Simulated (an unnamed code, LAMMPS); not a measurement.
# Molecular dynamics of amorphous Si0.7Ge0.3 (77 atoms)

Aim: follow amorphous Si0.7Ge0.3 (77 atoms) for a short time with forces from DFT, then look at structure and electrons in the last frame.

Program: the unnamed code. Level of theory: Kohn-Sham DFT, PBE, PAW (set soft_2), plane waves. Results are calculated unless marked as measured.

## (1) The structure

The cell holds 77 atoms: 54 Si and 23 Ge. Its edges and angles: a = 11.826 Å, b = 11.826 Å, c = 11.826 Å, α = 90.0°, β = 90.0°, γ = 90.0°. 77 atoms (54 Si, 23 Ge) placed at random at 3.2 g/cm³, melted at 3500 K for 10 ps at fixed volume with the Tersoff potential (Tersoff, Phys. Rev. B 39, 5566 (1989)). Quenched from 3500 K to 500 K at 20 K/ps and fixed volume, annealed at 1200 K for 50 ps, held 5 ps, then minimised at fixed cell.

Limits known from the start: The quench rate of 20 K/ps is many orders above laboratory rates, so the cell is likely richer in defects and strain than a real sample. The network of bonds at the start is that of the classical potential that made the cell. Only the Γ point is sampled, in a cell whose shortest periodic width is 12 Å.

## (2) The classical run that made the cell

A classical potential makes the cell.

This step: classical MD, Tersoff potential (Tersoff, Phys. Rev. B 39, 5566 (1989)) (LAMMPS 22 Jul 2025 - Update 4).

File in.lmp:

```
# melt-quench of Si54Ge23
units metal
atom_style atomic
boundary p p p
region box block 0 11.8258 0 11.8258 0 11.8258
create_box 2 box
mass 1 28.0850   # Si
mass 2 72.6300   # Ge
create_atoms 1 random 54 488553 NULL overlap 2.0 maxtry 2000
create_atoms 2 random 23 488560 NULL overlap 2.0 maxtry 2000
pair_style tersoff
pair_coeff * * SiCGe.tersoff Si(D) Ge
neigh_modify delay 0 every 1 check yes
thermo_style custom step time temp pe press density
thermo_modify norm yes
timestep 0.001
thermo 100
min_style cg
minimize 1e-4 1e-4 200 2000
reset_timestep 0
velocity all create 3500 488554 mom yes dist gaussian
fix lim all nve/limit 0.05
fix lan all langevin 3500 3500 0.1 488555 zero yes
thermo 500
run 1000 post no
unfix lim
unfix lan
thermo 1666
fix md all nvt temp 3500 3500 0.1
run 10000 post no
unfix md
thermo 15000
fix md all nvt temp 3500 500 0.1
run 150000 post no
# [... 13 lines left out ...]
thermo 2500
fix md all nvt temp 500 500 0.1
run 5000 post no
unfix md
thermo 100
min_style cg
minimize 0 1e-3 2000 20000
write_dump all custom glass.dump id type xs ys zs modify sort id
```

Command:

```bash
> lmp -in in.lmp -log none -nocite
```

Numbers of over 12 decimals in the logs are rounded to 6 here.

What it wrote:

```text
LAMMPS (22 Jul 2025 - Update 4)
Created orthogonal box = (0 0 0) to (11.8258 11.8258 11.8258)
Created 54 atoms
Created 23 atoms
   Step          Time           Temp          PotEng         Press         Density
         0   0              0             -1.9791999      183841.18      3.2000034
        41   0.041          0             -3.4545804      30632.036      3.2000034
41 steps with 77 atoms
Minimization stats:
  Stopping criterion = energy tolerance
  Energy initial, next-to-last, final =
     -1.97919992078171   -3.4545464597868  -3.45458038188943
  Force two-norm initial, final = 85.831376 4.8222093
  Iterations, force evaluations = 41 64
   Step          Time           Temp          PotEng         Press         Density
         0   0              3500          -3.4545804      52838.213      3.2000034
       500   0.5            3347.9749     -3.2921387      22853.435      3.2000034
      1000   1              3717.073      -3.3417171     -13091.067      3.2000034
1000 steps with 77 atoms
   Step          Time           Temp          PotEng         Press         Density
      1000   1              3717.073      -3.3417171     -13091.067      3.2000034
      1666   1.666          3548.9607     -3.338611       4994.6629      3.2000034
[... 7 lines left out ...]
   Step          Time           Temp          PotEng         Press         Density
[... 12 lines left out ...]
150000 steps with 77 atoms
   Step          Time           Temp          PotEng         Press         Density
[... 4 lines left out ...]
5000 steps with 77 atoms
   Step          Time           Temp          PotEng         Press         Density
[... 8 lines left out ...]
50000 steps with 77 atoms
   Step          Time           Temp          PotEng         Press         Density
[... 4 lines left out ...]
10000 steps with 77 atoms
   Step          Time           Temp          PotEng         Press         Density
[... 2 lines left out ...]
    230000   230            560.70627     -4.013747      -13036.43       3.2000034
    231000   231            468.49304     -4.0189212     -9172.3167      3.2000034
5000 steps with 77 atoms
   Step          Time           Temp          PotEng         Press         Density
    231000   231            468.49304     -4.0189212     -9172.3167      3.2000034
    231090   231.09         468.49304     -4.0734349     -11910.371      3.2000034
90 steps with 77 atoms
Minimization stats:
  Stopping criterion = force tolerance
  Energy initial, next-to-last, final =
     -4.01892123645965  -4.07343493556388  -4.07343493572216
  Force two-norm initial, final = 10.827552 0.00058014792
  Iterations, force evaluations = 90 329
```

## (3) Dynamics started at 400 K

Without a thermostat the total energy must stay constant, which tests forces and time step. The time step is 2.0 fs.

File input.yaml:

```yaml
crystal:
  lattice:
    - [11.8258, 0.0, 0.0]
    - [0.0, 11.8258, 0.0]
    - [0.0, 0.0, 11.8258]
  atoms:
    - { symbol: Si, position: [0.06537, 0.45636, 0.68768] }
    - { symbol: Si, position: [0.84203, 0.85277, 0.91965] }
    - { symbol: Si, position: [0.65719, 0.35276, 0.08507] }
    - { symbol: Si, position: [0.56235, 0.1988, 0.6302] }
    - { symbol: Si, position: [0.69934, 0.71698, 0.90521] }
    - { symbol: Si, position: [0.77285, 0.50644, 0.14015] }
    - { symbol: Si, position: [0.97126, 0.03158, 0.61043] }
    - { symbol: Si, position: [0.75027, 0.5803, 0.32833] }
    - { symbol: Si, position: [0.65686, 0.02468, 0.67553] }
    - { symbol: Si, position: [0.08271, 0.96883, 0.34062] }
    - { symbol: Si, position: [0.65298, 0.24287, 0.25457] }
    - { symbol: Si, position: [0.31187, 0.68054, 0.65448] }
    - { symbol: Si, position: [0.08504, 0.12014, 0.47071] }
    - { symbol: Si, position: [0.1604, 0.41675, 0.99236] }
    - { symbol: Si, position: [0.60078, 0.05696, 0.00158] }
    - { symbol: Si, position: [0.50628, 0.23757, 0.99703] }
    - { symbol: Si, position: [0.29088, 0.18928, 0.75227] }
    - { symbol: Si, position: [0.1136, 0.96608, 0.84483] }
    - { symbol: Si, position: [0.36118, 0.87234, 0.62792] }
    - { symbol: Si, position: [0.46194, 0.25974, 0.30808] }
    - { symbol: Si, position: [0.91492, 0.39809, 0.56134] }
    - { symbol: Si, position: [0.37632, 0.60334, 0.18884] }
    - { symbol: Si, position: [0.04105, 0.67723, 0.12366] }
    - { symbol: Si, position: [0.63072, 0.72206, 0.52745] }
    - { symbol: Si, position: [0.09966, 0.61756, 0.40389] }
    - { symbol: Si, position: [0.79168, 0.60547, 0.77278] }
    - { symbol: Si, position: [0.59106, 0.52544, 0.45936] }
    - { symbol: Si, position: [0.8191, 0.69922, 0.59953] }
    - { symbol: Si, position: [0.56135, 0.83697, 0.37609] }
    - { symbol: Si, position: [0.14921, 0.94307, 0.03847] }
    - { symbol: Si, position: [0.88583, 0.80682, 0.11954] }
    - { symbol: Si, position: [0.39484, 0.61938, 0.83293] }
    - { symbol: Si, position: [0.97614, 0.57206, 0.8412] }
    - { symbol: Si, position: [0.99681, 0.97438, 0.15828] }
    - { symbol: Si, position: [0.19604, 0.32272, 0.1666] }
    - { symbol: Si, position: [0.1744, 0.42648, 0.35667] }
    - { symbol: Si, position: [0.70876, 0.69018, 0.09965] }
    - { symbol: Si, position: [0.00511, 0.8036, 0.42077] }
    - { symbol: Si, position: [0.15034, 0.74879, 0.97582] }
    - { symbol: Si, position: [0.01096, 0.78391, 0.82596] }
    - { symbol: Si, position: [0.48487, 0.46181, 0.7494] }
    - { symbol: Si, position: [0.40023, 0.5141, 0.56749] }
    - { symbol: Si, position: [0.89446, 0.13348, 0.1046] }
    - { symbol: Si, position: [0.73683, 0.01515, 0.86086] }
    - { symbol: Si, position: [0.8595, 0.15977, 0.90869] }
    - { symbol: Si, position: [0.55597, 0.85118, 0.66354] }
    - { symbol: Si, position: [0.983, 0.8217, 0.62439] }
    - { symbol: Si, position: [0.22521, 0.40561, 0.55425] }
    - { symbol: Si, position: [0.01191, 0.12984, 0.78925] }
    - { symbol: Si, position: [0.74607, 0.31967, 0.9095] }
    - { symbol: Si, position: [0.43399, 0.15037, 0.47333] }
    - { symbol: Si, position: [0.35941, 0.20629, 0.14234] }
    - { symbol: Si, position: [0.4633, 0.27012, 0.79962] }
    - { symbol: Si, position: [0.71214, 0.07185, 0.17364] }
    - { symbol: Ge, position: [0.96905, 0.49631, 0.05056] }
    - { symbol: Ge, position: [0.11919, 0.64881, 0.60939] }
    - { symbol: Ge, position: [0.53658, 0.73403, 0.20102] }
    - { symbol: Ge, position: [0.77869, 0.23462, 0.41673] }
    - { symbol: Ge, position: [0.20762, 0.70491, 0.2517] }
    - { symbol: Ge, position: [0.28037, 0.58795, 0.99656] }
    - { symbol: Ge, position: [0.43933, 0.94001, 0.95459] }
    - { symbol: Ge, position: [0.13096, 0.30298, 0.8164] }
    - { symbol: Ge, position: [0.72394, 0.94866, 0.34199] }
    - { symbol: Ge, position: [0.99293, 0.28971, 0.39509] }
    - { symbol: Ge, position: [0.6952, 0.36328, 0.56231] }
    - { symbol: Ge, position: [0.90188, 0.57143, 0.4638] }
    - { symbol: Ge, position: [0.98574, 0.30212, 0.17835] }
    - { symbol: Ge, position: [0.26603, 0.90477, 0.29249] }
    - { symbol: Ge, position: [0.52052, 0.77637, 0.8488] }
    - { symbol: Ge, position: [0.25549, 0.20494, 0.55371] }
    - { symbol: Ge, position: [0.68848, 0.43756, 0.75768] }
    - { symbol: Ge, position: [0.4031, 0.94663, 0.44212] }
    - { symbol: Ge, position: [0.30702, 0.98909, 0.78945] }
    - { symbol: Ge, position: [0.78601, 0.04985, 0.51823] }
    - { symbol: Ge, position: [0.32238, 0.00484, 0.11796] }
    - { symbol: Ge, position: [0.4001, 0.45786, 0.345] }
    - { symbol: Ge, position: [0.83408, 0.77664, 0.31498] }
kpoints:
  mp_grid: { grid: [1, 1, 1] }
hamiltonian:
  xc: pbe
scf:
  occupations: { method: gaussian, width: 0.05 }
output:
  forces: true
  stress: true
md:
  timestep: 2.0
  n_steps: 96
  ensemble: nve
  temperature: 400
  initial_velocities: maxwell_boltzmann
  seed: 2621
```

Command:

```bash
> dft run input.yaml --threads 4 --pin off --max-ram 8192MiB --backend cpu --events-out ev --progress --plain --runs-dir out
```

What it wrote:

```text
Warning: md: disabling space-group detection — thermal motion breaks the input geometry's symmetry, so no spatial operation reduces the k-mesh or symmetrises the density; time reversal is kept, so that k and −k are solved as one point where they differ and the mesh holds both, and exact exchange and, on two spinor components, a DFT+U term hold to it where the run has them: [...]
Warning: output.stress: scf.convergence.dr2_threshold = 7.7e-8 eV (the default of an md: trajectory) is looser than the 7.7e-9 eV advised for a printed stress (1e-10 eV for each atom of the cell: 77). What an SCF threshold leaves in a stress goes as its square root, and in the free energy as the threshold itself, and one threshold admits the most on a small cell: [...]
Engine: dft, aarch64-unknown-linux-gnu
Pseudopotentials: kind: paw
Pseudopotential: Si, paw, valence charge 4, recommended cutoff 420 eV (normal), Si.paw
Pseudopotential: Ge, paw, valence charge 14, recommended cutoff 420 eV (normal), Ge.paw
[... 5 lines on functional and potentials left out ...]
Crystal: 77 atoms, lattice volume = 1653.833 Å³
Basis set: ecut = 420 eV, 32423 PW (Γ), exchange–correlation on 160×160×160 points (8 copies of the dense FFT grid, shifted against one another)
Bands: 346, of which v1, the nominal top of the filled ones, is band 269 counted from 1 (268 counted from 0)
Symmetry: 1 space group operations
k-points: 1
[... 5 lines on functional and potentials left out ...]
Initial density: superposition of atomic densities (neutral atoms: chi_scale 0, normalization atom), corrected by the library's trained network
Initial wavefunctions: pseudopotential atomic-orbital guess
Functional: x = pbe(κ = 0.804, μ = 0.219515), c = pbe(β = 0.066725)
SCF iter   1: F=—  HF=-133095.202965 eV  |F-HF|=—  |Δ(HF+E_count)|=         —  Δρ=3.88e-3  dr2=6.13e-1  ethr=1.77e-3  ⟨swp⟩=6.0  Hψ=1400  notcnv=0  defer=20
preconditioner: auto → LDOS  [insulator: Δε(μ)=0.080 eV  Ē_g=7.519 eV  σ=0.050 eV  W_gap=0.74  n_scr=340 (ndim 8)  ℏωp=16.0 eV  f_vac=0.012  D(μ)=25.87/eV (n_scr^D=146)  ε∞_Penn≈5.5  β→1.0]
SCF iter   2: F=—  HF=-133095.140204 eV  |F-HF|=—  |Δ(HF+E_count)|=   6.28e-2  Δρ=2.04e-3  dr2=1.97e-1  ethr=1.14e-4  ⟨swp⟩=2.0  Hψ=523  notcnv=0  defer=70
SCF iter   3: F=—  HF=-133095.099906 eV  |F-HF|=—  |Δ(HF+E_count)|=   4.03e-2  Δρ=6.50e-4  dr2=2.60e-2  ethr=3.67e-5  ⟨swp⟩=2.0  Hψ=482  notcnv=0  defer=70
SCF iter   4: F=—  HF=-133095.096981 eV  |F-HF|=—  |Δ(HF+E_count)|=   2.92e-3  Δρ=2.52e-4  dr2=3.38e-3  ethr=4.83e-6  ⟨swp⟩=2.0  Hψ=373  notcnv=0  defer=70
SCF iter   5: F=—  HF=-133095.096699 eV  |F-HF|=—  |Δ(HF+E_count)|=   2.83e-4  Δρ=1.09e-4  dr2=6.20e-4  ethr=6.28e-7  ⟨swp⟩=2.0  Hψ=526  notcnv=0  defer=70
SCF iter   6: F=—  HF=-133095.096543 eV  |F-HF|=—  |Δ(HF+E_count)|=   1.56e-4  Δρ=3.90e-5  dr2=7.03e-5  ethr=1.15e-7  ⟨swp⟩=2.0  Hψ=527  notcnv=0  defer=70
SCF iter   7: F=—  HF=-133095.096904 eV  |F-HF|=—  |Δ(HF+E_count)|=   3.61e-4  Δρ=1.74e-5  dr2=1.37e-5  ethr=1.31e-8  ⟨swp⟩=2.0  Hψ=595  notcnv=0  defer=70
SCF iter   8: F=—  HF=-133095.096904 eV  |F-HF|=—  |Δ(HF+E_count)|=   9.88e-8  Δρ=7.60e-6  dr2=3.21e-6  ethr=2.54e-9  ⟨swp⟩=2.0  Hψ=525  notcnv=0  defer=70
SCF iter   9: F=—  HF=-133095.096904 eV  |F-HF|=—  |Δ(HF+E_count)|=   2.53e-7  Δρ=3.68e-6  dr2=8.53e-7  ethr=5.96e-10  ⟨swp⟩=2.0  Hψ=525  notcnv=0  defer=70
SCF iter  10: F=—  HF=-133095.096904 eV  |F-HF|=—  |Δ(HF+E_count)|=   9.77e-8  Δρ=1.89e-6  dr2=2.03e-7  ethr=1.58e-10  ⟨swp⟩=2.0  Hψ=383  notcnv=0  defer=70
SCF iter  11: F=-133095.096904 eV  HF=-133095.096904 eV  |F-HF|=3.35e-8  |Δ(HF+E_count)|=   1.61e-8  Δρ=9.71e-7  dr2=4.67e-8  ethr=1.43e-11  ⟨swp⟩=4.0  Hψ=922  notcnv=0
SCF 1 converged in 11 iterations: F = -133095.096904 eV  dr2 = 4.67e-8
[... from here on, the SCF cycles and remarks between the steps are left out, and one step in 2 is shown ...]
[...]
md step    13: t =    26.00 fs  T =   192.4 K  F+E_penalty+E_count = -133093.04958262 eV  E_kin = 1.889943 eV  conserved = -133091.15964002 eV  P_inst = 0.7398 GPa  (4 SCF iters)
md step    15: t =    30.00 fs  T =   212.6 K  F+E_penalty+E_count = -133093.25095403 eV  E_kin = 2.088960 eV  conserved = -133091.16199440 eV  P_inst = 0.6847 GPa  (3 SCF iters)
md step    17: t =    34.00 fs  T =   237.7 K  F+E_penalty+E_count = -133093.49968380 eV  E_kin = 2.335544 eV  conserved = -133091.16413952 eV  P_inst = 0.6088 GPa  (3 SCF iters)
md step    19: t =    38.00 fs  T =   254.3 K  F+E_penalty+E_count = -133093.66290177 eV  E_kin = 2.497829 eV  conserved = -133091.16507307 eV  P_inst = 0.5357 GPa  (3 SCF iters)
md step    21: t =    42.00 fs  T =   256.0 K  F+E_penalty+E_count = -133093.67988380 eV  E_kin = 2.515249 eV  conserved = -133091.16463491 eV  P_inst = 0.4787 GPa  (4 SCF iters)
md step    23: t =    46.00 fs  T =   245.4 K  F+E_penalty+E_count = -133093.57392987 eV  E_kin = 2.410557 eV  conserved = -133091.16337316 eV  P_inst = 0.4377 GPa  (3 SCF iters)
md step    25: t =    50.00 fs  T =   229.9 K  F+E_penalty+E_count = -133093.42098430 eV  E_kin = 2.258922 eV  conserved = -133091.16206246 eV  P_inst = 0.4036 GPa  (3 SCF iters)
[...]
md step    89: t =   178.00 fs  T =   302.4 K  F+E_penalty+E_count = -133094.13324950 eV  E_kin = 2.970546 eV  conserved = -133091.16270398 eV  P_inst = -0.3258 GPa  (3 SCF iters)
md step    91: t =   182.00 fs  T =   304.2 K  F+E_penalty+E_count = -133094.15152104 eV  E_kin = 2.988625 eV  conserved = -133091.16289561 eV  P_inst = -0.3250 GPa  (4 SCF iters)
md step    93: t =   186.00 fs  T =   304.1 K  F+E_penalty+E_count = -133094.15041910 eV  E_kin = 2.987429 eV  conserved = -133091.16299055 eV  P_inst = -0.3136 GPa  (3 SCF iters)
md step    95: t =   190.00 fs  T =   301.4 K  F+E_penalty+E_count = -133094.12347293 eV  E_kin = 2.960574 eV  conserved = -133091.16289927 eV  P_inst = -0.2905 GPa  (3 SCF iters)
md step    96: t =   192.00 fs  T =   299.1 K  F+E_penalty+E_count = -133094.10140326 eV  E_kin = 2.938612 eV  conserved = -133091.16279160 eV  P_inst = -0.2748 GPa  (8 SCF iters)
SCF converged after 8 iterations
Free energy (F): -133094.101403 eV
Harris-Foulkes:  -133094.101403 eV  (|F-HF|=1.01e-8)
Internal energy: -133094.101258 eV  (E = F + TS)
E sigma→0 (E₀):  -133094.101331 eV
Entropy (-TS):   -0.000145 eV (-0.002 meV/atom)
Fermi energy:    6.678557 eV
--- Per-component energies (eV) ---
  E_band       = -3604.964952
  E_kinetic    = 4683.585498
  E_local      = -73230.863176  (includes V_loc(G=0)·N_el)
  E_nonlocal   = 10999.062524
  E_hartree    = 32603.766707
  E_xc         = -4696.591751
  E_vxc        = -3979.968600  (∫ρ·V_xc dr)
  E_paw        = -74115.289742  (= ΣΔE_a)
  E_vpaw       = -7284.316827  (= ΣTr[D̂ρ^β])
  E_aug_tail   = 0.007177  (compensation charges beyond the density's cutoff)
  E_ewald      = -29337.778495
  E_smearing   = -0.000145  (= −TS)
  E_closure    = 0.000000  (closes the sum)
  Σ components = -133094.101403   (vs F -133094.101403, Δ=0.00e0)
--- Forces (eV/Å), atoms counted from 1 ---
  atom   1  Si     0.41913796     0.22354441     0.24503894
  atom   2  Si    -0.96657745     0.13673002     0.45932872
  atom   3  Si    -0.53882966    -0.25165695     0.76401706
  atom   4  Si    -0.05544432     0.28381422     0.00312584
  atom   5  Si     0.04487387     0.14248923     0.05767806
  atom   6  Si     0.03121377     1.19875000     0.35445697
  atom   7  Si     0.08092412     0.28732781     0.21134475
  atom   8  Si     0.36830569    -0.15642802    -0.16756494
  atom   9  Si    -0.77871877    -0.45433749    -0.37766200
  atom  10  Si    -0.65633935    -0.57790012    -0.01548171
  atom  11  Si     0.03910566    -0.37806180    -0.36015165
  atom  12  Si    -0.31624491     0.46480650    -0.43774062
  atom  13  Si     0.12715821     0.08824229    -0.56137311
  atom  14  Si     0.07127140    -0.13041043     0.12621184
[...]
atom  76  Ge     0.46663735    -0.38713801    -0.06221277
  atom  77  Ge    -0.49972302     0.58739296     0.27248772
  max |Σ_I F_I| component: 6.07e-6 eV/Å
--- Stress (GPa, compression-positive) ---
        0.186892      -1.188014      -0.812685
       -1.188014      -1.411638      -0.086116
       -0.812685      -0.086116      -0.176541
  P = ⅓ Tr σ = -0.4671 GPa (-4.671 kbar)
--- MD trajectory: 96 steps, t = 0.0 → 192.0 fs ---
  final state: T = 299.1 K   F+E_penalty+E_count = -133094.10140326 eV   E_kin = 2.938612 eV
  conserved energy: peak-to-peak 8.981e-3 eV (1.166e-4 eV/atom) over 192.0 fs
```

It took 13 min on 4 threads of Arm Neoverse V1, shared host; peak memory 2 GiB; 51 min of CPU time.

In the SCF lines HF is the Harris–Foulkes energy and dr2 the Hartree energy of the density residual, in eV; the loop may stop once dr2 is under the threshold and the program's other checks hold. Hψ counts applications of the Hamiltonian.

The program notes that the SCF threshold is loose for the stress and it switched symmetry off.

The trajectory, sampled:

```
time (fs)  T (K)  potential (meV/atom)  conserved (meV/atom)
      0.0    400                   0.0                  0.00
     12.0    294                  13.5                  0.06
     26.0    192                  26.6                  0.10
     38.0    254                  18.6                  0.03
     52.0    223                  22.6                  0.08
     64.0    228                  22.0                  0.07
     76.0    274                  16.2                  0.05
     90.0    267                  17.1                  0.07
    102.0    275                  16.0                  0.06
    116.0    299                  13.0                  0.06
    128.0    306                  12.1                  0.06
    140.0    308                  11.7                  0.06
    154.0    296                  13.3                  0.06
    166.0    296                  13.4                  0.06
    180.0    303                  12.4                  0.06
    192.0    299                  12.9                  0.06
```

Mean square displacement from the first frame to the last: Si 0.10 Å², Ge 0.081 Å².

[end of part 1 of 3]

[Logs are printed without paths, hosts, clocks, repeated set-up lines and the standing remarks that a program may print on its own settings, such as how far it seeks lower states.]

[Hosts, paths, dates, database ids (printed as entryN), source tags and the programs' standing remarks are cut or masked in the printed files.]
